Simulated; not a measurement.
# LaNbO4 (C2/c): the gap up the ladder of methods

What gap does each level of theory give for LaNbO4 (C2/c), and in what time?

Calculated with an electronic-structure code; density functionals, hybrids and G0W0, plane waves, PAW.

**What was measured.**

- Gap 4.35 eV: direct gap, Elliott-Toyozawa fit including exciton; UV-vis diffuse reflectance; powder (solid-state reaction, ground powder) (“Accurate Determination of the Bandgap Energy of the Rare-Earth Niobate Series”, 2023, pmc:9940290).

This is a report of a sequence of runs, with most program output left out.

In doubt: masses and optical values from hybrid runs of this build are listed as unsure (steps 7, 8), which bears on the screening that GW takes from such a start.

## (1) The structure

Symmetry: C2/c, No. 15, monoclinic system. The conventional cell has a = 7.342 Å, b = 11.519 Å, c = 5.201 Å, α = 90.00°, β = 130.91°, γ = 90.00°. Nearest to La lie 8 O at 2.45 to 2.55 Å. Nb has 4 O at 1.85 to 1.91 Å nearest. Nearest to O lie 1 Nb at 1.85 Å and 2 La at 2.45 to 2.52 Å. O has 2 Nb at 1.91 to 2.50 Å and 2 La at 2.49 to 2.55 Å nearest. Farther neighbours and most contacts between anions are not listed.

Coordinates:

```cif
data_structure
_symmetry_space_group_name_H-M 'P 1'
_symmetry_Int_Tables_number 1
_cell_length_a 6.8298
_cell_length_b 6.8298
_cell_length_c 5.2013
_cell_angle_alpha 110.606
_cell_angle_beta 110.606
_cell_angle_gamma 114.977
_cell_volume 166.22
loop_
_atom_site_label
_atom_site_type_symbol
_atom_site_fract_x
_atom_site_fract_y
_atom_site_fract_z
_atom_site_occupancy
La1 La 0.62998 0.37002 0.25000 1
La2 La 0.37002 0.62998 0.75000 1
Nb3 Nb 0.10210 0.89790 0.25000 1
Nb4 Nb 0.89790 0.10210 0.75000 1
O5 O 0.05525 0.64923 0.34152 1
O6 O 0.35077 0.94475 0.15848 1
O7 O 0.94475 0.35077 0.65848 1
O8 O 0.64923 0.05525 0.84152 1
O9 O 0.79536 0.73160 0.81300 1
O10 O 0.26840 0.20464 0.68700 1
O11 O 0.20464 0.26840 0.18700 1
O12 O 0.73160 0.79536 0.31300 1
```

Geometry: measured cell, ions relaxed with LDA. The runs that relaxed it are not among those shown. Spin-orbit coupling is left out unless a step names it. The default PAW set here is soft_2. Its files were made with PBE.

## (2) LDA on the 6×6×6 mesh

Levels along a band path and on the mesh show where this functional puts the band edges.

This step: DFT, LDA, plane waves, PAW.

Contents of input.yaml:

```yaml
crystal:
  lattice:
    - [3.6708003299, -5.7595, 0.0]
    - [3.6708003299, 5.7595, 0.0]
    - [-3.4059400324, 0.0, 3.931042379]
  atoms:
    - { symbol: La, position: [0.6299844719, 0.3700155281, 0.25] }
    - { symbol: La, position: [0.3700155281, 0.6299844719, 0.75] }
    - { symbol: Nb, position: [0.1021045416, 0.8978954584, 0.25] }
    - { symbol: Nb, position: [0.8978954584, 0.1021045416, 0.75] }
    - { symbol: O, position: [0.0552478889, 0.6492337013, 0.3415243402] }
    - { symbol: O, position: [0.3507662987, 0.9447521111, 0.1584756598] }
    - { symbol: O, position: [0.9447521111, 0.3507662987, 0.6584756598] }
    - { symbol: O, position: [0.6492337013, 0.0552478889, 0.8415243402] }
    - { symbol: O, position: [0.7953590848, 0.7316029856, 0.8130016407] }
    - { symbol: O, position: [0.2683970144, 0.2046409152, 0.6869983593] }
    - { symbol: O, position: [0.2046409152, 0.2683970144, 0.1869983593] }
    - { symbol: O, position: [0.7316029856, 0.7953590848, 0.3130016407] }
kpoints:
  mp_grid: { grid: [6, 6, 6] }
  band_path:
    path:
      - [[0.0, 0.0, 0.0], [0.0, 0.0, 0.5], [-0.33158348, 0.33158348, 0.5]]
      - [[-0.66841652, -0.33158348, 0.5], [-0.5, -0.5, 0.5], [0.0, 0.0, 0.0], [-0.5, 0.5, 0.0]]
      - [[-0.5, 0.0, 0.5], [0.0, 0.0, 0.0], [-0.5, 0.0, 0.0]]
    npoints: 10
hamiltonian:
  xc: lda
scf:
  occupations: { method: fermi_dirac, width: 0.02 }
  n_extra_bands: 8
output:
  eigenvalues: true
```

The run is started by

```console
dft run input.yaml --threads 24 --pin off --max-ram 82944MiB --backend cuda --events-out ev --progress --plain --runs-dir out --devices 1 --max-vram 78GiB
```

Wall time 1.8 s (1 × NVIDIA GB200 (shared by 2 runs) with 24 threads of Arm Neoverse V2, shared host); peak memory 1 GiB.

Numbers from this step:

```yaml
filled_bands: 48
gap: 3.660 eV
valence_top_at: Γ
conduction_bottom_at: Y
least_direct_gap: 3.820 eV
```

Over mesh and path the gap is 3.660 eV, from k = Γ to k = (-0.500, 0.500, 0.000). The least direct gap found is 3.820 eV, at k = (-0.500, 0.500, 0.000).

## (3) LDA+SOC on the 6×6×6 mesh

This run has two-component orbitals with spin-orbit coupling.

This step: DFT, LDA with spin-orbit coupling, plane waves, PAW.

input.yaml, the sections that differ from step 2:

```yaml
kpoints:
  mp_grid: { grid: [6, 6, 6] }
  band_path:
    path:
      - [0.0, 0.0, 0.0]
      - [0.0, 0.0, 0.5]
      - [-0.33158348, 0.33158348, 0.5]
      - [-0.66841652, -0.33158348, 0.5]
      - [-0.5, -0.5, 0.5]
      - [-0.5, 0.5, 0.0]
      - [-0.5, 0.0, 0.5]
      - [-0.5, 0.0, 0.0]
    npoints: 1
scf:
  occupations: { method: fixed }
  n_extra_bands: 16
magnetization:
  noncollinear: true
  spin_orbit: true
# crystal, hamiltonian, output: as in step 2
```

Wall time 4 s (1 × NVIDIA GB200 (shared by 2 runs) with 24 threads); peak memory 1.4 GiB.

Numbers from this step:

```yaml
gap: 3.660 eV
valence_top_at: Γ
conduction_bottom_at: Y
least_direct_gap: 3.818 eV
```

Over mesh and listed points the gap is 3.660 eV, from k = Γ to k = (-0.500, 0.500, 0.000). The least direct gap found is 3.818 eV, at k = (-0.500, 0.500, 0.000). LDA+SOC against LDA: 3.660 − 3.660 = +0.000 eV, with the same mesh, set of files (read in its fully relativistic form for the spin-orbit run) and cutoff, and both edges at the same k points. The spin-orbit run sees mesh and listed points alone, so its gap is an upper bound: the coupling can move an edge off these points, and the change over the zone, its sign included where it is small, is not known.

## (4) HSE06 on the 4×4×4 mesh

HSE06 mixes in a quarter of exact exchange at short range.

This step: DFT, HSE06, plane waves, PAW.

Edit input.yaml of step 3 so:

```diff
@@ -19,3 +19,3 @@
 kpoints:
-  mp_grid: { grid: [6, 6, 6] }
+  mp_grid: { grid: [4, 4, 4] }
   band_path:
@@ -32,9 +32,6 @@
 hamiltonian:
-  xc: lda
+  xc: hse06
 scf:
   occupations: { method: fixed }
-  n_extra_bands: 16
-magnetization:
-  noncollinear: true
-  spin_orbit: true
+  n_extra_bands: 8
 output:
```

Wall time 15 s (1 × NVIDIA GB200 (shared by 2 runs) with 24 threads); peak memory 1.9 GiB.

This step gave:

```
gap                     : 5.235 eV
valence top at          : Γ
conduction bottom at    : Y
least direct gap        : 5.394 eV
exact-exchange fraction : 0.25
```

Over mesh and listed points the gap is 5.235 eV, from k = Γ to k = (-0.500, 0.500, 0.000). The least direct gap found is 5.394 eV, at k = (-0.500, 0.500, 0.000). HSE06 against LDA: 5.235 − 3.660 = +1.575 eV. The runs also differ in mesh (6×6×6 and 4×4×4), so how much of this comes from the functional alone is not known.

## (5) PBE0 on the 4×4×4 mesh

PBE0 mixes in a quarter of exact exchange at all distances.

This step: DFT, PBE0, plane waves, PAW.

Edit input.yaml of step 4 so:

```diff
@@ -32,3 +32,3 @@
 hamiltonian:
-  xc: hse06
+  xc: pbe0
 scf:
```

Wall time 14 s (1 × NVIDIA GB200 (shared by 2 runs) with 24 threads); peak memory 1.9 GiB; 2.1 min of CPU time.

This step gave:

```
gap                     : 5.997 eV
valence top at          : Γ
conduction bottom at    : Y
least direct gap        : 6.152 eV
exact-exchange fraction : 0.25
```

Over mesh and listed points the gap is 5.997 eV, from k = Γ to k = (-0.500, 0.500, 0.000). The least direct gap found is 6.152 eV, at k = (-0.500, 0.500, 0.000). PBE0 against HSE06: 5.997 − 5.235 = +0.762 eV, with the same mesh, files and cutoff, and both edges at the same k points.

## (6) G0W0@LDA, 4×4×4 mesh, 763 empty bands, screening to 160 eV

G0W0 replaces the xc potential by a self-energy built once from the orbitals of the start. Levels are corrected in the window of bands that the input names, at points of the mesh.

This step: G0W0 on LDA, plane waves, PAW.

Edit input.yaml of step 5 so:

```diff
@@ -20,19 +20,11 @@
   mp_grid: { grid: [4, 4, 4] }
-  band_path:
-    path:
-      - [0.0, 0.0, 0.0]
-      - [0.0, 0.0, 0.5]
-      - [-0.33158348, 0.33158348, 0.5]
-      - [-0.66841652, -0.33158348, 0.5]
-      - [-0.5, -0.5, 0.5]
-      - [-0.5, 0.5, 0.0]
-      - [-0.5, 0.0, 0.5]
-      - [-0.5, 0.0, 0.0]
-    npoints: 1
 hamiltonian:
-  xc: pbe0
+  xc: lda
 scf:
   occupations: { method: fixed }
-  n_extra_bands: 8
-output:
-  eigenvalues: true
+gw:
+  n_empty_bands: 763
+  ecut_chi: 160.0
+  qp_bands: [v4, c4]
+  qp_kpoints: band_edges
+  screening: { model: contour_deformation }
```

Run time: 61 s. Hardware: 1 × NVIDIA GB200 (shared by 2 runs) with 24 threads; peak memory 4.4 GiB; 3 min of CPU time.

This step gave:

* bands summed: 811
* RPA ε∞ on this mesh (eigenvalues): 4.487, 4.595, 4.996
* plane waves in the screening matrix: 749
* G0W0 gap over the corrected points: 5.364 eV
* k of the valence top: 0, 0, 0
* k of the conduction bottom: -0.5, -0.5, 0
* starting gap on the mesh: 3.660 eV
* Z at the valence top: 0.7430
* Z at the conduction bottom: 0.7952
* least direct G0W0 gap over the corrected points: 5.509 eV

Over all 24 irreducible mesh points the G0W0 gap is 5.364 eV, from k = Γ to k = (-0.500, -0.500, 0.000). The LDA gap of this run on the mesh is 3.660 eV. The two states that bound the G0W0 gap lie that far apart at the start, so the correction of the gap is 5.364 − 3.660 = +1.704 eV. The program marks 1 of the 192 corrected levels as in doubt (energies apart), neither edge state among them.

## (7) G0W0@HSE06, 4×4×4 mesh, 355 empty bands, screening to 96 eV

This step: G0W0 on HSE06, plane waves, PAW.

Edit input.yaml of step 6 so:

```diff
@@ -21,3 +21,3 @@
 hamiltonian:
-  xc: lda
+  xc: hse06
 scf:
@@ -25,4 +25,4 @@
 gw:
-  n_empty_bands: 763
-  ecut_chi: 160.0
+  n_empty_bands: 355
+  ecut_chi: 96
   qp_bands: [v4, c4]
```

Run time: 68 s. Hardware: 1 × NVIDIA GB200 (shared by 2 runs) with 24 threads; peak memory 3.1 GiB; 3.9 min of CPU time.

This step gave:

| Quantity | Value |
| --- | --- |
| bands summed | 403 |
| RPA ε∞ on this mesh (eigenvalues) | 3.576, 3.649, 3.919 |
| plane waves in the screening matrix | 357 |
| G0W0 gap over the corrected points | 5.745 eV |
| k of the valence top | 0, 0, 0 |
| k of the conduction bottom | -0.5, -0.5, 0 |
| starting gap on the mesh | 5.235 eV |
| Z at the valence top | 0.7853 |
| Z at the conduction bottom | 0.8283 |
| least direct G0W0 gap over the corrected points | 5.905 eV |

Over all 24 irreducible mesh points the G0W0 gap is 5.745 eV, from k = Γ to k = (-0.500, -0.500, 0.000). The HSE06 gap of this run on the mesh is 5.235 eV. The two states that bound the G0W0 gap lie that far apart at the start, so the correction of the gap is 5.745 − 5.235 = +0.510 eV. G0W0@HSE06 against G0W0@LDA with 403 bands (a further run, in the table below): 5.745 − 5.310 = +0.435 eV, with the same mesh, files and cutoffs, and both edges at the same k points.

## (8) G0W0@PBE0, 4×4×4 mesh, 355 empty bands, screening to 96 eV

This step: G0W0 on PBE0, plane waves, PAW.

Edit input.yaml of step 7 so:

```diff
@@ -21,3 +21,3 @@
 hamiltonian:
-  xc: hse06
+  xc: pbe0
 scf:
```

Run time: 59 s. Hardware: 1 × NVIDIA GB200 (shared by 2 runs) with 24 threads; peak memory 3.1 GiB.

Numbers from this step:

```
bands summed                                    : 403
RPA ε∞ on this mesh (eigenvalues)               : 3.407, 3.473, 3.713
plane waves in the screening matrix             : 357
G0W0 gap over the corrected points              : 5.968 eV
k of the valence top                            : 0, 0, 0
k of the conduction bottom                      : -0.5, -0.5, 0
starting gap on the mesh                        : 5.997 eV
Z at the valence top                            : 0.7964
Z at the conduction bottom                      : 0.8377
least direct G0W0 gap over the corrected points : 6.129 eV
```

Over all 24 irreducible mesh points the G0W0 gap is 5.968 eV, from k = Γ to k = (-0.500, -0.500, 0.000). The PBE0 gap of this run on the mesh is 5.997 eV. The two states that bound the G0W0 gap lie that far apart at the start, so the correction of the gap is 5.968 − 5.997 = −0.029 eV. G0W0@PBE0 against G0W0@HSE06 with 403 bands: 5.968 − 5.745 = +0.223 eV, with the same mesh, files and cutoffs, and both edges at the same k points.

## (9) Gap and time by level

Each gap is the least one over the points named; times are wall times on shared hosts, not benchmarks. A G0W0 time includes the run's own self-consistent start. Runs with listed points see these and the mesh alone, so an edge that moves elsewhere is missed. Rows marked * are further runs, not shown as steps, whose inputs differ from the G0W0 step on the same start in the columns given; solver thresholds can differ too. Symmetry makes (-0.500, 0.500, 0.000) and (-0.500, -0.500, 0.000) one point.

| level | mesh | files, cutoff | bands summed, screening | points | gap (eV) | valence top | conduction bottom | least direct gap (eV) | time |
| --- | --- | --- | --- | --- | --- | --- | --- | --- | --- |
| LDA | 6×6×6 | soft_2 PAW, 420 eV | - | mesh and path | 3.660 | Γ | (-0.500, 0.500, 0.000) | 3.820 | 1.8 s |
| LDA+SOC | 6×6×6 | soft_2 PAW, 420 eV | - | mesh and listed points | 3.660 | Γ | (-0.500, 0.500, 0.000) | 3.818 | 4 s |
| HSE06 | 4×4×4 | soft_2 PAW, 420 eV | - | mesh and listed points | 5.235 | Γ | (-0.500, 0.500, 0.000) | 5.394 | 15 s |
| PBE0 | 4×4×4 | soft_2 PAW, 420 eV | - | mesh and listed points | 5.997 | Γ | (-0.500, 0.500, 0.000) | 6.152 | 14 s |
| G0W0@LDA* | 4×4×4 | soft_2 PAW, 420 eV | 173, 48 eV | all 24 irreducible mesh points | 5.530 | Γ | (-0.500, -0.500, 0.000) | 5.673 | 11 s |
| G0W0@LDA* | 4×4×4 | soft_2 PAW, 420 eV | 403, 96 eV | all 24 irreducible mesh points | 5.310 | Γ | (-0.500, -0.500, 0.000) | 5.456 | 21 s |
| G0W0@LDA | 4×4×4 | soft_2 PAW, 420 eV | 811, 160 eV | all 24 irreducible mesh points | 5.364 | Γ | (-0.500, -0.500, 0.000) | 5.509 | 61 s |
| G0W0@LDA* | 2×2×2 | soft_2 PAW, 420 eV | 403, 96 eV | all 6 irreducible mesh points | 5.311 | Γ | (-0.500, -0.500, 0.000) | 5.462 | 2.8 s |
| G0W0@HSE06 | 4×4×4 | soft_2 PAW, 420 eV | 403, 96 eV | all 24 irreducible mesh points | 5.745 | Γ | (-0.500, -0.500, 0.000) | 5.905 | 68 s |
| G0W0@PBE0 | 4×4×4 | soft_2 PAW, 420 eV | 403, 96 eV | all 24 irreducible mesh points | 5.968 | Γ | (-0.500, -0.500, 0.000) | 6.129 | 59 s |

Computed less measured, in eV, for the reports listed at the start; nothing is added to the computed values:

| row | computed (eV) | 4.35 eV (2023) |
| --- | --- | --- |
| LDA, gap | 3.660 | −0.690 |
| LDA+SOC, gap | 3.660 | −0.690 |
| HSE06, gap | 5.235 | +0.885 |
| PBE0, gap | 5.997 | +1.647 |
| G0W0@LDA (811 bands, 4×4×4), gap | 5.364 | +1.014 |
| G0W0@HSE06, gap | 5.745 | +1.395 |
| G0W0@PBE0, gap | 5.968 | +1.618 |
| G0W0@LDA (811 bands, 4×4×4), least direct gap | 5.509 | +1.159 |
| G0W0@HSE06, least direct gap | 5.905 | +1.555 |
| G0W0@PBE0, least direct gap | 6.129 | +1.779 |

## (10) Results

| Property | Result |
| --- | --- |
| LDA, over mesh and path | 3.660 eV |
| LDA+SOC, over mesh and listed points | 3.660 eV |
| HSE06, over mesh and listed points | 5.235 eV |
| PBE0, over mesh and listed points | 5.997 eV |
| G0W0@LDA (811 bands, 4×4×4), over all 24 irreducible mesh points | 5.364 eV |
| G0W0@HSE06, over all 24 irreducible mesh points | 5.745 eV |
| G0W0@PBE0, over all 24 irreducible mesh points | 5.968 eV |
| known limits | finite bands, screening cutoff and k mesh; no spin-orbit coupling in G0W0 |

In words: The rows run from 3.660 eV (LDA) to 5.997 eV (PBE0). They differ in mesh, bands and screening cutoff of G0W0 and the points over which the gap was sought as well as in level, so only pairs that share these are like for like. LDA+SOC against LDA: 3.660 − 3.660 = +0.000 eV, with the same mesh, set of files (read in its fully relativistic form for the spin-orbit run) and cutoff, and both edges at the same k points. The spin-orbit run sees mesh and listed points alone, so its gap is an upper bound: the coupling can move an edge off these points, and the change over the zone, its sign included where it is small, is not known. PBE0 against HSE06: 5.997 − 5.235 = +0.762 eV, with the same mesh, files and cutoff, and both edges at the same k points. G0W0@HSE06 against G0W0@LDA with 403 bands: 5.745 − 5.310 = +0.435 eV, with the same mesh, files and cutoffs, and both edges at the same k points. G0W0@PBE0 against G0W0@HSE06 with 403 bands: 5.968 − 5.745 = +0.223 eV, with the same mesh, files and cutoffs, and both edges at the same k points. G0W0@LDA (811 bands, 4×4×4) moves the gap of its own start on the mesh by 5.364 − 3.660 = +1.704 eV, between the same two levels. Both edges that LDA shows over mesh and path lie at k points where levels were corrected. Levels at other points were not corrected, so a lower G0W0 gap elsewhere in the zone is not ruled out. G0W0@HSE06 moves the gap of its own start on the mesh by 5.745 − 5.235 = +0.510 eV, between the same two levels. Both edges that HSE06 shows over mesh and listed points lie at k points where levels were corrected. Levels at other points were not corrected, so a lower G0W0 gap elsewhere in the zone is not ruled out. G0W0@PBE0 moves the gap of its own start on the mesh by 5.968 − 5.997 = −0.029 eV, between the same two levels. Both edges that PBE0 shows over mesh and listed points lie at k points where levels were corrected. Levels at other points were not corrected, so a lower G0W0 gap elsewhere in the zone is not ruled out. What spin-orbit coupling does to the G0W0 levels was not computed, so no sum with the G0W0 gap is formed. Against experiment, G0W0@LDA (811 bands, 4×4×4) at 5.364 eV lies +1.014 eV from 4.35 eV (2023). The differences hold parts that these runs do not separate: finite bands, cutoffs and mesh, points of the zone that were not corrected, the start of G0W0, spin-orbit coupling missing from it, static nuclei, no electron-hole attraction, and what each experiment reads as the gap. How much each gives is not known from the steps shown. For G0W0@LDA: from 173 bands and 48 eV to 811 bands and 160 eV the gap moves by 5.364 − 5.530 = −0.166 eV (rung by rung 5.530, 5.310, 5.364 eV); bands and screening cutoff rise together, so their parts are not told apart. The gap turns back along the series (5.530, 5.310, 5.364 eV), so no line is drawn and the limit is not known. The other G0W0 rows are shown at one basis each (403 bands), so their distance from the limit is not known here. With the 2×2×2 mesh in place of the 4×4×4 mesh and all else as in the G0W0@LDA row with 403 bands, the gap differs by 5.311 − 5.310 = +0.001 eV, and that of the start by 3.657 − 3.660 = −0.003 eV. For G0W0@LDA (811 bands, 4×4×4): the program marks 1 of the 192 corrected levels as in doubt (energies apart), neither edge state among them. The G0W0 runs are scalar-relativistic. The cell holds La; where the f levels lie against the gap was not analysed here. G0W0@LDA runs of this series with other atomic data on the same mesh, not shown as steps, give 5.306 eV (hard PAW, 930 eV, 403 bands, screening to 96 eV; the table's row with the same empty bands and screening cutoff has 5.310 eV); where bands and cutoffs differ too, the part of the files is not isolated.

[Paths, hosts, dates, memory and timing lines, banners, echoed tables and standing remarks are left out of the program output.]

[Logs are printed without paths, hosts, clocks, repeated set-up lines and the standing remarks that a program may print on its own settings, such as how far it seeks lower states.]

[Runs of the session that timed out or met a known fault of the program may be left out.]

[Cells called generated may have been cut or substituted from an entry of the Crystallography Open Database or the Materials Project.]

[Hosts, paths, dates, database ids (printed as entryN), source tags and the programs' standing remarks are cut or masked in the printed files.]

[Where an RPA ε∞ is given, it is that of the G0W0 mesh and is not shown converged in it. Names of k-points follow the symmetry that the program found, which can be lower than the space group named. Band edges on a path are those of the sampled points; other points can move an edge, and change direct to indirect where valleys lie close.]

[Hybrid gaps are those of their k-mesh and are not shown converged in it.]
